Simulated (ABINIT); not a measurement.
# CsNbN2 (Fd-3m): a self-consistent loop beyond G0W0, cycle by cycle, part 2 of 2

Wanted: G0W0 and self-consistent gaps of CsNbN2 (Fd-3m), with the cost of the cycles.

ABINIT 10.8.3; PBEsol and many-body steps on it, plane waves. Known limits of the many-body steps: not at the basis limit; no spin-orbit coupling; coarse k mesh.

So far. Step 5 (evGW0, cycle 1): Against G0W0 in ABINIT (2×2×2 mesh, 251 bands, screening to 130.6 eV, Godby-Needs plasmon pole), the gap moves by +0.195 eV. This first cycle still uses the starting levels; it takes the full correction, at all points of the mesh, and its linearised value is 2.398 eV. Step 6 (evGW0, cycle 2): Against the cycle before, the gap moves by −0.099 eV.

## Step 7: evGW0, cycle 3

Level of this step: evGW0 on PBEsol, plane waves, norm-conserving pseudopotentials (ABINIT).

run.abi reads:

```
acell 3*1.0 Angstrom
rprim 
  -0.000000000000 4.481159291200 4.481159291200
  4.481159291200 -0.000000000000 4.481159291200
  4.481159291200 4.481159291200 -0.000000000000
ntypat 3
znucl 55 41 7
natom 8
typat 1 1 2 2 3 3 3 3
xred 
  0.250000000000 0.250000000000 0.250000000000
  0.000000000000 -0.000000000000 0.000000000000
  0.750000000000 0.750000000000 0.750000000000
  0.500000000000 0.500000000000 0.500000000000
  0.625000000000 0.625000000000 0.625000000000
  0.125000000000 0.625000000000 0.625000000000
  0.625000000000 0.125000000000 0.625000000000
  0.625000000000 0.625000000000 0.125000000000
pp_dirpath "pseudos"
pseudos "Cs.upf, Nb.upf, N.upf"
ecut 37
ngkpt 2 2 2
nshiftk 1
shiftk 0 0 0
kptopt 1
chksymbreak 0
istwfk *1
occopt 1
irdwfk 1
optdriver 4
nband 251
gwcalctyp 10
ecutsigx 37
symsigma 1
nkptgw 3
kptgw 
  0.0000000000 0.0000000000 0.0000000000
  0.5000000000 0.0000000000 0.0000000000
  0.5000000000 0.5000000000 0.0000000000
bdgw 
  15 40
  15 40
  15 40
ecuteps 4.8
irdscr 1
ppmodel 1
irdqps 1
indata_prefix "in"
outdata_prefix "out"
tmpdata_prefix "tmp"
```

The run is started by

```bash
$ OMP_NUM_THREADS=1 mpirun -n 4 abinit run.abi > log
```

Numbers of over 12 decimals in the logs are rounded to 6 here.

The log of the run:

```text
.Version 10.8.3 of ABINIT. v10.8.2 released Aug 2026.

 Symmetries : space group Fd -3 m (#227); Bravais cF (face-center cubic)
[... echo of the input left out ...]
== DATASET  1 ==================================================================
-   mpi_nproc: 4, omp_nthreads: 1 (-1 if OMP is not activated)

--- !DatasetInfo
iteration_state: {dtset: 1, }
dimensions: {natom: 8, nkpt: 3, mband: 251, nsppol: 1, nspinor: 1, nspden: 1, mpw: 13107, }
cutoff_energies: {ecut:  37.0, pawecutdg:  -1.0, }
[...]
Convergence of QP corrections
 >>>>> For spin  1 <<<<<
.  kptgw no:  1; Maximum DeltaE = (  -0.012  -0.000) for band index: 22
.  kptgw no:  2; Maximum DeltaE = (  -0.001   0.002) for band index: 23
.  kptgw no:  3; Maximum DeltaE = (  -0.003   0.000) for band index: 25

== END DATASET(S) ==============================================================
================================================================================

 -outvars: echo values of variables after computation  --------
           etotal      0.0000000000E+00
            nband         251
             nkpt           3
          spgroup         227
 [... the other variables as echoed above ...]

 Calculation completed.
```

Run time: 5.9 min. Hardware: 4 MPI ranks of Arm Neoverse V1, shared host; peak memory 4 GiB; 23 min of CPU time.

Numbers from this step:

| Quantity | Value |
| --- | --- |
| quasiparticle gap on the points computed | 2.5 eV |
| gap of the density functional on the mesh | 1.589 eV |
| k of the valence top | 0.5, 0, 0 |
| k of the conduction bottom | 0, 0, 0 |
| least direct quasiparticle gap on the computed points | 2.517 eV |

Against the cycle before, the gap moves by +0.006 eV.

## Step 8: Screening, 2×2×2 mesh, 251 bands, screening to 130.6 eV

This step: RPA screening on PBEsol, plane waves, norm-conserving pseudopotentials.

Changes to run.abi since step 7:

```diff
@@ -29,20 +29,13 @@
 irdwfk 1
-optdriver 4
+optdriver 3
 nband 251
+ecuteps 4.8
+inclvkb 2
+awtr 1
+symchi 1
 gwcalctyp 10
-ecutsigx 37
-symsigma 1
-nkptgw 3
-kptgw 
-  0.0000000000 0.0000000000 0.0000000000
-  0.5000000000 0.0000000000 0.0000000000
-  0.5000000000 0.5000000000 0.0000000000
-bdgw 
-  15 40
-  15 40
-  15 40
-ecuteps 4.8
-irdscr 1
-ppmodel 1
-irdqps 1
+mbpt_sciss 0.866 eV
+nqptdm 1
+qptdm 
+  0 0 0
 indata_prefix "in"
```

The log of the run:

```text
.Version 10.8.3 of ABINIT. v10.8.2 released Aug 2026.

 Symmetries : space group Fd -3 m (#227); Bravais cF (face-center cubic)
[... echo of the input left out ...]
== DATASET  1 ==================================================================
-   mpi_nproc: 4, omp_nthreads: 1 (-1 if OMP is not activated)

--- !DatasetInfo
iteration_state: {dtset: 1, }
dimensions: {natom: 8, nkpt: 3, mband: 251, nsppol: 1, nspinor: 1, nspden: 1, mpw: 13107, }
cutoff_energies: {ecut:  37.0, pawecutdg:  -1.0, }
electrons: {nelect:   6.40000000E+01, charge:   0.00000000E+00, occopt:   1.00000000E+00, tsmear:   1.00000000E-02, }

 SCREENING: Calculation of the susceptibility and dielectric matrices

 Based on a program developped by R.W. Godby, V. Olevano, G. Onida, and L. Reining.
 Incorporated in ABINIT by V. Olevano, G.-M. Rignanese, and M. Torrent.
.Using double precision arithmetic ; gwpc =  8

[... cell and pseudopotentials left out ...]
--------------------------------------------------------------------------------

 ==== K-mesh for the wavefunctions ====
 Number of points in the irreducible wedge :     3
[... list of points left out ...]
 Together with 48 symmetry operations and time-reversal symmetry
 yields     8 points in the full Brillouin Zone.

 ==== Q-mesh for the screening function ====
 Number of points in the irreducible wedge :     3
[... list of points left out ...]
 Together with 48 symmetry operations and time-reversal symmetry
 yields     8 points in the full Brillouin Zone.

 setmesh: FFT mesh size selected  =    48x   48x   48
          total number of points  =       110592

 vcoul_init : cutoff-mode = AUXILIARY_FUNCTION
 q-points for optical limit:   1
     1)      0.000010    0.000020    0.000030

 Dielectric matrix will be calculated only for some
 selected q points provided by the user through the input variables
 nqptdm and qptdm

- screening: taking advantage of time-reversal symmetry
- Maximum band index for partially occupied states nbvw = 32
- Remaining bands to be divided among processors   nbcw = 219
- Number of bands treated by each node ~54

 rdqps: reading QP wavefunctions of the previous step
        looking for file in_QPS
 file not found, 1st iteration initialized with KS eigenelements

 screening : performing a first self-consistency
 update of the energies in W by a scissor operator
 applying a scissor operator of [eV] :   0.866

 Number of electrons calculated from density =   64.0000; Expected =   64.0000
 average of density, n =  0.052697
 r_s =    1.6547
 omega_plasma =   22.1435 [eV]

 calculating chi0 at frequencies [eV] :
  1    0.000000E+00    0.000000E+00
  2    0.000000E+00    2.214352E+01

--------------------------------------------------------------------------------
  q-point number  1        q = ( 0.000000, 0.000000, 0.000000) [r.l.u.]
--------------------------------------------------------------------------------
[... chi0 elements left out ...]
 For q-point:  0.000010 0.000020 0.000030
  dielectric constant =  10.5109
  dielectric constant without local fields =  11.3266

  Average fulfillment of the sum rule on Im[epsilon] for q-point    1 :     77.05  [%]
[... wings left out ...]
== END DATASET(S) ==============================================================
================================================================================

 -outvars: echo values of variables after computation  --------
           etotal      0.0000000000E+00
            nband         251
             nkpt           3
          spgroup         227
 [... the other variables as echoed above ...]

 Calculation completed.
```

Run time: 90 s. Hardware: 4 MPI ranks; peak memory 3.3 GiB.

Numbers from this step:

- ε∞ with local fields, on this mesh, along the program's q direction: 10.51
- the same without local fields: 11.33
- plasma frequency: 22.14 eV
- plane waves in the screening matrix: 609

This screening uses the functional's bands under a rigid shift, the mean opening of the cycle before.

## Step 9: Screening, 2×2×2 mesh, 251 bands, screening to 130.6 eV

This step: RPA screening on PBEsol from quasiparticle energies, plane waves, norm-conserving pseudopotentials.

Changes to run.abi since step 8:

```diff
@@ -35,7 +35,8 @@
 symchi 1
+irdqps 1
 gwcalctyp 10
-mbpt_sciss 0.866 eV
-nqptdm 1
+nqptdm 2
 qptdm 
-  0 0 0
+  0.5000000000 0.0000000000 0.0000000000
+  0.5000000000 0.5000000000 0.0000000000
 indata_prefix "in"
```

mrgscr.stdin reads:

```
2
merged
q0_SCR
out_SCR
1
```

The run is started by

```bash
$ OMP_NUM_THREADS=1 mpirun -n 4 abinit run.abi > log; mrgscr < mrgscr.stdin
```

The log of the run:

```text
.Version 10.8.3 of ABINIT. v10.8.2 released Aug 2026.

 Symmetries : space group Fd -3 m (#227); Bravais cF (face-center cubic)
[... echo of the input left out ...]
== DATASET  1 ==================================================================
-   mpi_nproc: 4, omp_nthreads: 1 (-1 if OMP is not activated)

--- !DatasetInfo
iteration_state: {dtset: 1, }
dimensions: {natom: 8, nkpt: 3, mband: 251, nsppol: 1, nspinor: 1, nspden: 1, mpw: 13107, }
cutoff_energies: {ecut:  37.0, pawecutdg:  -1.0, }
[...]
q-point number  2        q = ( 0.500000, 0.500000, 0.000000) [r.l.u.]
--------------------------------------------------------------------------------
[... chi0 elements left out ...]
  Average fulfillment of the sum rule on Im[epsilon] for q-point    3 :     80.43  [%]

== END DATASET(S) ==============================================================
================================================================================

 -outvars: echo values of variables after computation  --------
           etotal      0.0000000000E+00
            nband         251
             nkpt           3
          spgroup         227
 [... the other variables as echoed above ...]

 Calculation completed.
```

Wall time 45 s (4 MPI ranks); peak memory 2.5 GiB.

This step gave:

* plasma frequency: 22.14 eV
* plane waves in the screening matrix: 609

This screening reads the quasiparticle levels of the cycle before.

## Step 10: evGW, cycle 1

This step: evGW on PBEsol, plane waves, norm-conserving pseudopotentials.

Changes to run.abi since step 9:

```diff
@@ -29,14 +29,20 @@
 irdwfk 1
-optdriver 3
+optdriver 4
 nband 251
-ecuteps 4.8
-inclvkb 2
-awtr 1
-symchi 1
-irdqps 1
 gwcalctyp 10
-nqptdm 2
-qptdm 
+ecutsigx 37
+symsigma 1
+nkptgw 3
+kptgw 
+  0.0000000000 0.0000000000 0.0000000000
   0.5000000000 0.0000000000 0.0000000000
   0.5000000000 0.5000000000 0.0000000000
+bdgw 
+  15 40
+  15 40
+  15 40
+ecuteps 4.8
+irdscr 1
+ppmodel 1
+irdqps 1
 indata_prefix "in"
```

The run is started by

```bash
$ OMP_NUM_THREADS=1 mpirun -n 4 abinit run.abi > log
```

The log of the run:

```text
.Version 10.8.3 of ABINIT. v10.8.2 released Aug 2026.

 Symmetries : space group Fd -3 m (#227); Bravais cF (face-center cubic)
[... echo of the input left out ...]
== DATASET  1 ==================================================================
-   mpi_nproc: 4, omp_nthreads: 1 (-1 if OMP is not activated)

--- !DatasetInfo
iteration_state: {dtset: 1, }
dimensions: {natom: 8, nkpt: 3, mband: 251, nsppol: 1, nspinor: 1, nspden: 1, mpw: 13107, }
cutoff_energies: {ecut:  37.0, pawecutdg:  -1.0, }
[...]
Convergence of QP corrections
 >>>>> For spin  1 <<<<<
.  kptgw no:  1; Maximum DeltaE = (   0.000   0.000) for band index:  7
.  kptgw no:  2; Maximum DeltaE = (  -0.052   0.001) for band index:  1
.  kptgw no:  3; Maximum DeltaE = (  -0.051   0.000) for band index:  1

== END DATASET(S) ==============================================================
================================================================================

 -outvars: echo values of variables after computation  --------
           etotal      0.0000000000E+00
            nband         251
             nkpt           3
          spgroup         227
 [... the other variables as echoed above ...]

 Calculation completed.
```

Run time: 5.9 min. Hardware: 4 MPI ranks; peak memory 4 GiB; 23 min of CPU time.

Numbers from this step:

- quasiparticle gap on the points computed: 2.639 eV
- gap of the density functional on the mesh: 1.589 eV
- k of the valence top: 0.5, 0, 0
- k of the conduction bottom: 0, 0, 0
- least direct quasiparticle gap on the computed points: 2.655 eV

Against G0W0 in ABINIT (2×2×2 mesh, 251 bands, screening to 130.6 eV, Godby-Needs plasmon pole), the gap moves by +0.241 eV.

## Step 11: Screening, 2×2×2 mesh, 251 bands, screening to 130.6 eV

This step: RPA screening on PBEsol, plane waves, norm-conserving pseudopotentials.

Changes to run.abi since step 10:

```diff
@@ -29,20 +29,13 @@
 irdwfk 1
-optdriver 4
+optdriver 3
 nband 251
+ecuteps 4.8
+inclvkb 2
+awtr 1
+symchi 1
 gwcalctyp 10
-ecutsigx 37
-symsigma 1
-nkptgw 3
-kptgw 
-  0.0000000000 0.0000000000 0.0000000000
-  0.5000000000 0.0000000000 0.0000000000
-  0.5000000000 0.5000000000 0.0000000000
-bdgw 
-  15 40
-  15 40
-  15 40
-ecuteps 4.8
-irdscr 1
-ppmodel 1
-irdqps 1
+mbpt_sciss 1.006 eV
+nqptdm 1
+qptdm 
+  0 0 0
 indata_prefix "in"
```

The log of the run:

```text
.Version 10.8.3 of ABINIT. v10.8.2 released Aug 2026.

 Symmetries : space group Fd -3 m (#227); Bravais cF (face-center cubic)
[... echo of the input left out ...]
== DATASET  1 ==================================================================
-   mpi_nproc: 4, omp_nthreads: 1 (-1 if OMP is not activated)

--- !DatasetInfo
iteration_state: {dtset: 1, }
dimensions: {natom: 8, nkpt: 3, mband: 251, nsppol: 1, nspinor: 1, nspden: 1, mpw: 13107, }
cutoff_energies: {ecut:  37.0, pawecutdg:  -1.0, }
[...]
[... chi0 elements left out ...]
 For q-point:  0.000010 0.000020 0.000030
  dielectric constant =  10.1712
  dielectric constant without local fields =  10.9472

  Average fulfillment of the sum rule on Im[epsilon] for q-point    1 :     77.49  [%]
[... wings left out ...]
== END DATASET(S) ==============================================================
================================================================================

 -outvars: echo values of variables after computation  --------
           etotal      0.0000000000E+00
            nband         251
             nkpt           3
          spgroup         227
 [... the other variables as echoed above ...]

 Calculation completed.
```

Wall time 90 s (4 MPI ranks); peak memory 3.3 GiB.

Numbers from this step:

```
ε∞ with local fields, on this mesh, along the program's q direction : 10.17
the same without local fields                                       : 10.95
plasma frequency                                                    : 22.14 eV
plane waves in the screening matrix                                 : 609
```

This screening uses the functional's bands under a rigid shift, the mean opening of the cycle before.

## Step 12: Screening, 2×2×2 mesh, 251 bands, screening to 130.6 eV

This step: RPA screening on PBEsol from quasiparticle energies, plane waves, norm-conserving pseudopotentials.

Changes to run.abi since step 11:

```diff
@@ -35,7 +35,8 @@
 symchi 1
+irdqps 1
 gwcalctyp 10
-mbpt_sciss 1.006 eV
-nqptdm 1
+nqptdm 2
 qptdm 
-  0 0 0
+  0.5000000000 0.0000000000 0.0000000000
+  0.5000000000 0.5000000000 0.0000000000
 indata_prefix "in"
```

mrgscr.stdin is that of step 9.

The run is started by

```bash
$ OMP_NUM_THREADS=1 mpirun -n 4 abinit run.abi > log; mrgscr < mrgscr.stdin
```

The log of the run:

```text
.Version 10.8.3 of ABINIT. v10.8.2 released Aug 2026.

 Symmetries : space group Fd -3 m (#227); Bravais cF (face-center cubic)
[... echo of the input left out ...]
== DATASET  1 ==================================================================
-   mpi_nproc: 4, omp_nthreads: 1 (-1 if OMP is not activated)

--- !DatasetInfo
iteration_state: {dtset: 1, }
dimensions: {natom: 8, nkpt: 3, mband: 251, nsppol: 1, nspinor: 1, nspden: 1, mpw: 13107, }
cutoff_energies: {ecut:  37.0, pawecutdg:  -1.0, }
[...]
q-point number  2        q = ( 0.500000, 0.500000, 0.000000) [r.l.u.]
--------------------------------------------------------------------------------
[... chi0 elements left out ...]
  Average fulfillment of the sum rule on Im[epsilon] for q-point    3 :     80.75  [%]

== END DATASET(S) ==============================================================
================================================================================

 -outvars: echo values of variables after computation  --------
           etotal      0.0000000000E+00
            nband         251
             nkpt           3
          spgroup         227
 [... the other variables as echoed above ...]

 Calculation completed.
```

Run time: 45 s. Hardware: 4 MPI ranks; peak memory 2.5 GiB; 3 min of CPU time.

This step gave:

* plasma frequency: 22.14 eV
* plane waves in the screening matrix: 609

This screening reads the quasiparticle levels of the cycle before.

## Step 13: evGW, cycle 2

This step: evGW on PBEsol, plane waves, norm-conserving pseudopotentials.

Changes to run.abi since step 12:

```diff
@@ -29,14 +29,20 @@
 irdwfk 1
-optdriver 3
+optdriver 4
 nband 251
-ecuteps 4.8
-inclvkb 2
-awtr 1
-symchi 1
-irdqps 1
 gwcalctyp 10
-nqptdm 2
-qptdm 
+ecutsigx 37
+symsigma 1
+nkptgw 3
+kptgw 
+  0.0000000000 0.0000000000 0.0000000000
   0.5000000000 0.0000000000 0.0000000000
   0.5000000000 0.5000000000 0.0000000000
+bdgw 
+  15 40
+  15 40
+  15 40
+ecuteps 4.8
+irdscr 1
+ppmodel 1
+irdqps 1
 indata_prefix "in"
```

The run is started by

```bash
$ OMP_NUM_THREADS=1 mpirun -n 4 abinit run.abi > log
```

The log of the run:

```text
.Version 10.8.3 of ABINIT. v10.8.2 released Aug 2026.

 Symmetries : space group Fd -3 m (#227); Bravais cF (face-center cubic)
[... echo of the input left out ...]
== DATASET  1 ==================================================================
-   mpi_nproc: 4, omp_nthreads: 1 (-1 if OMP is not activated)

--- !DatasetInfo
iteration_state: {dtset: 1, }
dimensions: {natom: 8, nkpt: 3, mband: 251, nsppol: 1, nspinor: 1, nspden: 1, mpw: 13107, }
cutoff_energies: {ecut:  37.0, pawecutdg:  -1.0, }
[...]
Convergence of QP corrections
 >>>>> For spin  1 <<<<<
.  kptgw no:  1; Maximum DeltaE = (   0.000   0.000) for band index:  7
.  kptgw no:  2; Maximum DeltaE = (   0.003  -0.000) for band index:  9
.  kptgw no:  3; Maximum DeltaE = (   0.002  -0.000) for band index:  7

== END DATASET(S) ==============================================================
================================================================================

 -outvars: echo values of variables after computation  --------
           etotal      0.0000000000E+00
            nband         251
             nkpt           3
          spgroup         227
 [... the other variables as echoed above ...]

 Calculation completed.
```

Elapsed: 5.9 min, on 4 MPI ranks; peak memory 4 GiB.

Numbers from this step:

| Quantity | Value |
| --- | --- |
| quasiparticle gap on the points computed | 2.648 eV |
| gap of the density functional on the mesh | 1.589 eV |
| k of the valence top | 0.5, 0, 0 |
| k of the conduction bottom | 0, 0, 0 |
| least direct quasiparticle gap on the computed points | 2.664 eV |

Against the cycle before, the gap moves by +0.009 eV.

## Step 14: Side by side

Times are wall times on 4 MPI ranks of Arm Neoverse V1, shared host, good to a factor of about two. A run's time includes the screening step that it read.

| run | mesh | bands | screening cutoff (eV) | DFT gap (eV) | gap on the mesh (eV) | direct (eV) | ε∞ used | time |
| --- | --- | --- | --- | --- | --- | --- | --- | --- |
| G0W0 | 2×2×2 | 251 | 130.6 | 1.589 | 2.398 | 2.414 | 13.52 | 3 min |
| evGW0, cycle 1 | 2×2×2 | 251 | 130.6 | 1.589 | 2.593 | 2.610 | 13.52 | 8.1 min |
| evGW0, cycle 2 | 2×2×2 | 251 | 130.6 | 1.589 | 2.494 | 2.510 | 13.52 | 8.1 min |
| evGW0, cycle 3 | 2×2×2 | 251 | 130.6 | 1.589 | 2.500 | 2.517 | 13.52 | 8.1 min |
| evGW, cycle 1 | 2×2×2 | 251 | 130.6 | 1.589 | 2.639 | 2.655 | 10.51 | 8.1 min |
| evGW, cycle 2 | 2×2×2 | 251 | 130.6 | 1.589 | 2.648 | 2.664 | 10.17 | 8.1 min |

## Step 15: Results

* G0W0: 2.398 eV
* evGW0, cycle 1: 2.593 eV
* evGW0, cycle 2: 2.494 eV
* evGW0, cycle 3: 2.500 eV
* evGW, cycle 1: 2.639 eV
* evGW, cycle 2: 2.648 eV
* known limits: not at the basis limit; no spin-orbit coupling; coarse k mesh

In words: Only the bands that the input lists are updated; the others, empty or deep, keep the functional's energies or take a rigid shift. The evGW loop starts from the last levels of evGW0, so its cycles and time come on top of those. evGW0 ends at 2.50 eV, +0.10 eV from G0W0, after 3 cycles that took 18 min beside the first screening; the last moved the gap by 0.006 eV. evGW ends at 2.65 eV, +0.25 eV from G0W0, after 2 cycles that took 16 min beside the first screening; the last moved the gap by 0.009 eV. The first cycle of evGW0 takes the full correction, without the factor Z, so it overshoots the one-shot value. Bands and cutoff are finite, so the gap is not at the basis limit. The miss can reach some tenths of an eV and take either sign; the mesh is an error of its own. In the G0W0 runs levels were corrected at 2 k points alone, so a gap called «on the mesh» is the least over those, and an edge elsewhere would be missed. The 2×2×2 mesh is coarse for this cell, which bears on the long-range parts of exchange and screening. In the updated screening the q = 0 part is built from Kohn-Sham bands under a rigid shift, the other q from the quasiparticle levels. The many-body steps are scalar-relativistic: spin-orbit coupling is not in them.

[Paths, hosts, dates, memory and timing lines, banners, echoed tables and standing remarks are left out of the program output.]

[Logs are printed without paths, hosts, clocks, repeated set-up lines and the standing remarks that a program may print on its own settings, such as how far it seeks lower states.]

[Runs of the session that timed out or met a known fault of the program may be left out.]

[Hosts, paths, dates, database ids (printed as entryN), source tags and the programs' standing remarks are cut or masked in the printed files.]

[G0W0 gaps are taken among the corrected bands and points alone; a level outside them can change the order at an edge.]

[Where the unnamed code stands beside ABINIT at settings called matched, ABINIT's density can come from a denser mesh and the files from another edition; pairs whose starting gaps differed by over 0.03 eV were left out, so agreement reads better than it is.]
